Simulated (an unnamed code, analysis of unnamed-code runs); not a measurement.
# A defect in a sheet: V_Br (site 1) in monolayer MoBr2O2, part 2 of 3

Question: what does V_Br (site 1) cost in monolayer MoBr2O2, which spin state does it take, and where do its states lie against the vacuum level? Model: a cell of 60 host atoms with 1 Br taken out, with vacuum above and below.

unnamed code; plane-wave PAW DFT, PBE; supercells relaxed in a periodic cell with vacuum, the primitive cell and the final single points with the Coulomb interaction cut along the normal.

So far. Step 4 (Band edges against the vacuum level): The band edges were searched for over the zone, on the density of this mesh. The valence top lies 6.97 eV and the conduction bottom 5.52 eV below the vacuum level: a gap of 1.45 eV.

### 5. Relaxing the neutral defect

Level of this step: plane-wave PAW DFT, PBE, fully periodic cell with vacuum; relaxation of a defect in a monolayer at fixed charge, a uniform background where charged (unnamed code).

Atoms start from random displacements, so no symmetry is imposed. The relaxation runs in a plain periodic cell, 19 Å high against 37 Å with the cut-off, with 14 Å between the perfect sheet and its image; that is cheaper, but a defect with a dipole feels the field of its images there. The electron count is odd, and the moment is held at 1 μB.

q0_M1.relax/input.yaml reads:

```yaml
crystal:
  lattice:
    - [15.53010861, 0.0, 0.0]
    - [0.0, 11.97294425, 0.0]
    - [0.0, 0.0, 19.0]
  atoms:
    - { symbol: Mo, position: [0.27169383, 0.32027034, 0.50000004] }
    - { symbol: Mo, position: [0.02169383, 0.03031159, 0.50000004] }
    - { symbol: Br, position: [0.00017393, -0.00074305, 0.37280306] }
    - { symbol: Br, position: [0.25017393, 0.01799164, 0.37280306] }
    - { symbol: Br, position: [0.50017336, 0.33259007, 0.62719694] }
    - { symbol: Br, position: [0.25017336, 0.01799186, 0.62719694] }
    - { symbol: O, position: [0.01203771, 0.17420212, 0.50000031] }
    - { symbol: O, position: [0.26203771, 0.17637981, 0.50000031] }
    - { symbol: O, position: [0.38365372, 0.00527883, 0.49999993] }
    - { symbol: O, position: [0.13365372, 0.01196976, 0.49999993] }
    - { symbol: Mo, position: [0.27169383, 0.65360367, 0.50000004] }
    - { symbol: Mo, position: [0.02169383, 0.36364492, 0.50000004] }
    - { symbol: Br, position: [0.00017393, 0.33259028, 0.37280306] }
    - { symbol: Br, position: [0.25017393, 0.35132498, 0.37280306] }
    - { symbol: Br, position: [0.25017336, 0.35132519, 0.62719694] }
    - { symbol: O, position: [0.01203771, 0.50753545, 0.50000031] }
    - { symbol: O, position: [0.26203771, 0.50971314, 0.50000031] }
    - { symbol: O, position: [0.38365372, 0.33861216, 0.49999993] }
    - { symbol: O, position: [0.13365372, 0.3453031, 0.49999993] }
    - { symbol: Mo, position: [0.27169383, 0.986937, 0.50000004] }
    - { symbol: Mo, position: [0.02169383, 0.69697826, 0.50000004] }
    - { symbol: Br, position: [0.00017393, 0.66592362, 0.37280306] }
    - { symbol: Br, position: [0.25017393, 0.68465831, 0.37280306] }
    - { symbol: Br, position: [0.50017336, 0.99925673, 0.62719694] }
    - { symbol: Br, position: [0.25017336, 0.68465853, 0.62719694] }
    - { symbol: O, position: [0.01203771, 0.84086878, 0.50000031] }
    - { symbol: O, position: [0.26203771, 0.84304648, 0.50000031] }
    - { symbol: O, position: [0.38365372, 0.6719455, 0.49999993] }
    - { symbol: O, position: [0.13365372, 0.67863643, 0.49999993] }
    - { symbol: Mo, position: [0.77169383, 0.32027034, 0.50000004] }
    - { symbol: Mo, position: [0.52169383, 0.03031159, 0.50000004] }
    - { symbol: Br, position: [0.50017393, -0.00074305, 0.37280306] }
    - { symbol: Br, position: [0.75017393, 0.01799164, 0.37280306] }
    - { symbol: Br, position: [1.00017336, 0.33259007, 0.62719694] }
    - { symbol: Br, position: [0.75017336, 0.01799186, 0.62719694] }
    - { symbol: O, position: [0.51203771, 0.17420212, 0.50000031] }
    - { symbol: O, position: [0.76203771, 0.17637981, 0.50000031] }
    - { symbol: O, position: [0.88365372, 0.00527883, 0.49999993] }
    - { symbol: O, position: [0.63365372, 0.01196976, 0.49999993] }
    - { symbol: Mo, position: [0.77169383, 0.65360367, 0.50000004] }
    - { symbol: Mo, position: [0.52169383, 0.36364492, 0.50000004] }
    - { symbol: Br, position: [0.50017393, 0.33259028, 0.37280306] }
    - { symbol: Br, position: [0.75017393, 0.35132498, 0.37280306] }
    - { symbol: Br, position: [1.00017336, 0.6659234, 0.62719694] }
    - { symbol: Br, position: [0.75017336, 0.35132519, 0.62719694] }
    - { symbol: O, position: [0.51203771, 0.50753545, 0.50000031] }
    - { symbol: O, position: [0.76203771, 0.50971314, 0.50000031] }
    - { symbol: O, position: [0.88365372, 0.33861216, 0.49999993] }
    - { symbol: O, position: [0.63365372, 0.3453031, 0.49999993] }
    - { symbol: Mo, position: [0.77169383, 0.986937, 0.50000004] }
    - { symbol: Mo, position: [0.52169383, 0.69697826, 0.50000004] }
    - { symbol: Br, position: [0.50017393, 0.66592362, 0.37280306] }
    - { symbol: Br, position: [0.75017393, 0.68465831, 0.37280306] }
    - { symbol: Br, position: [1.00017336, 0.99925673, 0.62719694] }
    - { symbol: Br, position: [0.75017336, 0.68465853, 0.62719694] }
    - { symbol: O, position: [0.51203771, 0.84086878, 0.50000031] }
    - { symbol: O, position: [0.76203771, 0.84304648, 0.50000031] }
    - { symbol: O, position: [0.88365372, 0.6719455, 0.49999993] }
    - { symbol: O, position: [0.63365372, 0.67863643, 0.49999993] }
basis:
  ecutwfc: 420
  xc_grid: 2
hamiltonian:
  xc: pbe
kpoints:
  mp_grid: { grid: [1, 1, 1] }
magnetization:
  spin_polarized: true
  initial_magnetization: 1
  spin_locking: { lock_magnetization: hard }
scf:
  occupations: { method: fixed }
  max_iter: 60
output:
  forces: true
relax:
  f_tol: 0.03
  max_steps: 80
  random_displacement: { amplitude: 0.03, seed: 5035 }
```

Started as:

```
dft run input.yaml --threads 4 --pin off --max-ram 10362MiB --backend cpu --events-out ev --progress --plain --runs-dir out
```

Numbers of over 12 decimals in the logs are rounded to 6 here.

What it wrote:

```text
[...]
Crystal: 59 atoms, lattice volume = 3532.881 Å³
Basis set: ecut = 420 eV, 69049 PW (Γ), exchange–correlation on 216×162×256 points (8 copies of the dense FFT grid, shifted against one another)
Bands: 296, of which v1, the nominal top of the filled ones, is band 237 counted from 1 (236 counted from 0)
Symmetry: 1 space group operations
k-points: 1
[...]
Starting moments: Σ|m| = 1 μB on 59 of 59 sites
[...]
SCF iter   1: F=—  HF=-137209.188363 eV  |F-HF|=—  |Δ(HF+E_count)|=         —  Δρ=4.68e-2 (↑4.57e-2 ↓4.68e-2)  dr2=3.93e2  dr2_m=8.15e-2  M=1.000 μB ∫|m|=1.055 μB  β_m=0.30  ethr=3.10e-3  ⟨swp⟩=6.0  Hψ=2302  notcnv=0  defer=104
[...]
spin=Collinear: Resta preconditioning applied to the charge; magnetization (m = ρ↑ − ρ↓) channel mixes plain (no charge-response kernel on spin).
SCF iter   2: F=—  HF=-137123.485120 eV  |F-HF|=—  |Δ(HF+E_count)|=    8.57e1  Δρ=1.14e-2 (↑1.14e-2 ↓1.09e-2)  dr2=1.15e1  dr2_m=1.09e-1  M=1.000 μB ∫|m|=1.076 μB  β_m=0.30  ethr=3.10e-3  ⟨swp⟩=3.5  Hψ=1408  notcnv=0  defer=111
[...]
SCF iter  16: F=-137121.514295 eV  HF=-137121.514295 eV  |F-HF|=1.66e-7  |Δ(HF+E_count)|=   2.54e-7  Δρ=2.09e-6 (↑1.81e-6 ↓2.09e-6)  dr2=2.82e-7  dr2_m=6.56e-8  M=1.000 μB ∫|m|=1.183 μB  ethr=6.20e-11  ⟨swp⟩=2.0  Hψ=1051  notcnv=0
SCF 1 converged in 16 iterations: F = -137121.514295 eV  dr2 = 2.82e-7
[...]
relax step   1: F+E_penalty+E_count = -137121.51429465 eV  Δ(F+E_penalty+E_count) = +0.000e0 eV  max|allowed force component| = 2.781e0 eV/Å  Δτ_max = 0.0000 Å  (16 SCF iters, dr2 threshold 2.25e-5 eV, accepted)
[...]
relax step   2: F+E_penalty+E_count = -137122.23491034 eV  Δ(F+E_penalty+E_count) = -7.206e-1 eV  max|allowed force component| = 1.389e0 eV/Å  Δτ_max = 0.1944 Å  (11 SCF iters, dr2 threshold 1.00e-4 eV, accepted)
relax step   3: F+E_penalty+E_count = -137122.44608094 eV  Δ(F+E_penalty+E_count) = -2.112e-1 eV  max|allowed force component| = 8.183e-1 eV/Å  Δτ_max = 0.2000 Å  (11 SCF iters, dr2 threshold 1.00e-4 eV, accepted)
relax step   4: F+E_penalty+E_count = -137122.48119087 eV  Δ(F+E_penalty+E_count) = -3.511e-2 eV  max|allowed force component| = 5.078e-1 eV/Å  Δτ_max = 0.1611 Å  (11 SCF iters, dr2 threshold 1.00e-4 eV, accepted)
relax step   5: F+E_penalty+E_count = -137122.52160817 eV  Δ(F+E_penalty+E_count) = -4.042e-2 eV  max|allowed force component| = 2.716e-1 eV/Å  Δτ_max = 0.0789 Å  (9 SCF iters, dr2 threshold 8.95e-5 eV, accepted)
relax step   6: F+E_penalty+E_count = -137122.53405209 eV  Δ(F+E_penalty+E_count) = -1.244e-2 eV  max|allowed force component| = 1.255e-1 eV/Å  Δτ_max = 0.1265 Å  (12 SCF iters, dr2 threshold 2.11e-5 eV, accepted)
relax step   7: F+E_penalty+E_count = -137122.48456451 eV  Δ(F+E_penalty+E_count) = +4.949e-2 eV  max|allowed force component| = 5.474e-1 eV/Å  Δτ_max = 0.2000 Å  (14 SCF iters, dr2 threshold 3.37e-6 eV, rejected (line search))
relax step   8: F+E_penalty+E_count = -137122.55166399 eV  Δ(F+E_penalty+E_count) = -1.761e-2 eV  max|allowed force component| = 4.635e-2 eV/Å  Δτ_max = 0.1000 Å  (15 SCF iters, accepted)
relax step   9: F+E_penalty+E_count = -137122.55393717 eV  Δ(F+E_penalty+E_count) = -2.273e-3 eV  max|allowed force component| = 2.927e-1 eV/Å  Δτ_max = 0.1000 Å  (16 SCF iters, accepted)
relax step  10: F+E_penalty+E_count = -137122.56027526 eV  Δ(F+E_penalty+E_count) = -6.338e-3 eV  max|allowed force component| = 7.810e-2 eV/Å  Δτ_max = 0.0360 Å  (10 SCF iters, dr2 threshold 1.17e-5 eV, accepted)
relax step  11: F+E_penalty+E_count = -137122.56760469 eV  Δ(F+E_penalty+E_count) = -7.329e-3 eV  max|allowed force component| = 1.106e-1 eV/Å  Δτ_max = 0.1078 Å  (15 SCF iters, accepted)
relax step  12: F+E_penalty+E_count = -137122.56555910 eV  Δ(F+E_penalty+E_count) = +2.046e-3 eV  max|allowed force component| = 5.080e-1 eV/Å  Δτ_max = 0.1338 Å  (16 SCF iters, rejected (line search))
relax step  13: F+E_penalty+E_count = -137122.57382188 eV  Δ(F+E_penalty+E_count) = -6.217e-3 eV  max|allowed force component| = 9.237e-2 eV/Å  Δτ_max = 0.0652 Å  (15 SCF iters, accepted)
relax step  14: F+E_penalty+E_count = -137122.57453243 eV  Δ(F+E_penalty+E_count) = -7.106e-4 eV  max|allowed force component| = 9.366e-2 eV/Å  Δτ_max = 0.0758 Å  (12 SCF iters, dr2 threshold 5.95e-6 eV, accepted)
relax step  15: F+E_penalty+E_count = -137122.57320661 eV  Δ(F+E_penalty+E_count) = +1.326e-3 eV  max|allowed force component| = 7.071e-2 eV/Å  Δτ_max = 0.0390 Å  (11 SCF iters, dr2 threshold 6.12e-6 eV, rejected (line search))
[...]
relax step  16: F+E_penalty+E_count = -137122.57725922 eV  Δ(F+E_penalty+E_count) = -2.727e-3 eV  max|allowed force component| = 2.567e-2 eV/Å  Δτ_max = 0.0188 Å  (14 SCF iters, accepted)
SCF converged after 14 iterations
Stability checked in part: among states of this total moment the steps that led to this state did not find it unstable. No probe was made; neither looks for a lower state of another moment (fixed_total_moment; see scf.lower_state_search)
Magnetization: 1.0000 μB (237.0000 up, 236.0000 down)
Absolute magnetization: 1.2507 μB (∫|ρ↑−ρ↓|, with the PAW one-centre terms)
[...]
Per-site moments (μB) at R_I (Å): [(7.458049586609961e-5, 0.713483), (5.1915004430475294e-5, 0.714315), (-0.000417426, 1.017542), [... 56 left out ...]
Free energy (F): -137122.577259 eV
[...]
Internal energy: -137122.577259 eV  (E = F + TS)
E sigma→0 (E₀):  -137122.577259 eV
Fermi energy:    -2.000628 (↑ -2.000628, ↓ -3.101183) eV
[...]
--- Forces (eV/Å), atoms counted from 1 ---
  atom   1  Mo    -0.01577374     0.01147163     0.00953022
  atom   2  Mo    -0.00252531     0.00369394     0.01773652
  [... 2 atoms left out ...]
  atom   5  Br    -0.00087425    -0.00490234     0.00700294
  [... 5 atoms left out ...]
  atom  11  Mo    -0.02567426    -0.01184876    -0.01510004
  [... 12 atoms left out ...]
  atom  24  Br    -0.00282656    -0.00134421     0.00043038
  atom  25  Br    -0.00325694     0.00080116     0.00748614
  [... 2 atoms left out ...]
  atom  28  O      0.00081835     0.00296903     0.00370273
  [... 17 atoms left out ...]
  atom  46  O      0.00142792    -0.00091696    -0.00287784
  [... 4 atoms left out ...]
  atom  51  Mo     0.00232863     0.00869219    -0.00828962
  [... 3 atoms left out ...]
  atom  55  Br     0.00421150    -0.00748730    -0.00085013
  atom  56  O     -0.00422109    -0.00349905     0.00266536
  [... 2 atoms left out ...]
  atom  59  O      0.01478588    -0.00105289     0.00283548
  max |Σ_I F_I| component: 4.01e-6 eV/Å
--- Relaxed structure (16 steps of the walk, 13 accepted, 0 SCFs on fresh bases) ---
  F+E_penalty+E_count = -137122.57725922 eV   max|allowed force component| = 2.567e-2 eV/Å
  atoms:
    - { symbol: Mo, position: [0.270285, 0.318335, 0.499390] }
    - { symbol: Mo, position: [0.020909, 0.027962, 0.504768] }
    [... 2 atoms left out ...]
    - { symbol: Br, position: [0.500248, 0.345143, 0.618267] }
    [... 5 atoms left out ...]
    - { symbol: Mo, position: [0.270779, 0.653658, 0.507359] }
    [... 12 atoms left out ...]
    - { symbol: Br, position: [0.501083, 0.987592, 0.619009] }
    - { symbol: Br, position: [0.274856, 0.692124, 0.635612] }
    [... 2 atoms left out ...]
    - { symbol: O, position: [0.397947, 0.668612, 0.505926] }
    [... 17 atoms left out ...]
    - { symbol: O, position: [0.503784, 0.501687, 0.479038] }
    [... 4 atoms left out ...]
    - { symbol: Mo, position: [0.505472, 0.704232, 0.471851] }
    [... 3 atoms left out ...]
    - { symbol: Br, position: [0.740194, 0.690613, 0.631159] }
    - { symbol: O, position: [0.503590, 0.849108, 0.479467] }
    [... 2 atoms left out ...]
    - { symbol: O, position: [0.603558, 0.669795, 0.509372] }
```

Elapsed: 21 min, on 4 threads of Arm Neoverse V1, shared host; peak memory 5 GiB; 84 min of CPU time.

In the next tables energies count from the displaced start, and moves from the positions in the input.

The steps of the relaxation:

```tsv
step	energy less that of the first step (eV)	largest force component (eV/Å)
1	0.0000	2.7813
2	-0.7206	1.3892
3	-0.9318	0.8183
4	-0.9669	0.5078
5	-1.0073	0.2716
6	-1.0198	0.1255
7	-0.9703	0.5474
8	-1.0374	0.0464
9	-1.0396	0.2927
10	-1.0460	0.0781
11	-1.0533	0.1106
12	-1.0513	0.5080
13	-1.0595	0.0924
14	-1.0602	0.0937
15	-1.0589	0.0707
16	-1.0630	0.0257
```

Relaxation steps 7, 12, 15 were tried and not accepted.

The atoms that moved most (Å, from the sites as typed, ahead of the random displacement, the mean shift of all atoms taken out):

```tsv
atom	dx	dy	dz	length
Mo51	-0.249	0.088	-0.535	0.597
Br52	0.186	0.153	-0.491	0.547
O59	-0.464	-0.104	0.178	0.508
Br25	0.387	0.091	0.159	0.428
O46	-0.125	-0.069	-0.399	0.423
O56	-0.128	0.100	-0.391	0.423
Br23	0.272	-0.002	0.083	0.284
Br42	0.010	-0.204	-0.179	0.272
```

The atoms nearest to the centre after the run:

```tsv
atom	distance (Å)
O59	2.755
O28	2.798
Mo51	2.988
O46	3.434
Br25	3.517
O56	3.563
Br55	3.740
Br5	3.844
Br24	3.854
```

With the common shift of the atoms taken out, the largest displacement is 0.60 Å, and the sheet with its defect is 0.65 Å thicker than the perfect one.

[end of part 2 of 3]

[Logs are printed without paths, hosts, clocks, repeated set-up lines and the standing remarks that a program may print on its own settings, such as how far it seeks lower states.]

[Hosts, paths, dates, database ids (printed as entryN), source tags and the programs' standing remarks are cut or masked in the printed files.]

[Maps of the electrostatic potential energy from the unnamed code leave out the sawtooth potential of an applied field or a dipole correction, so their vacuum need not be flat.]
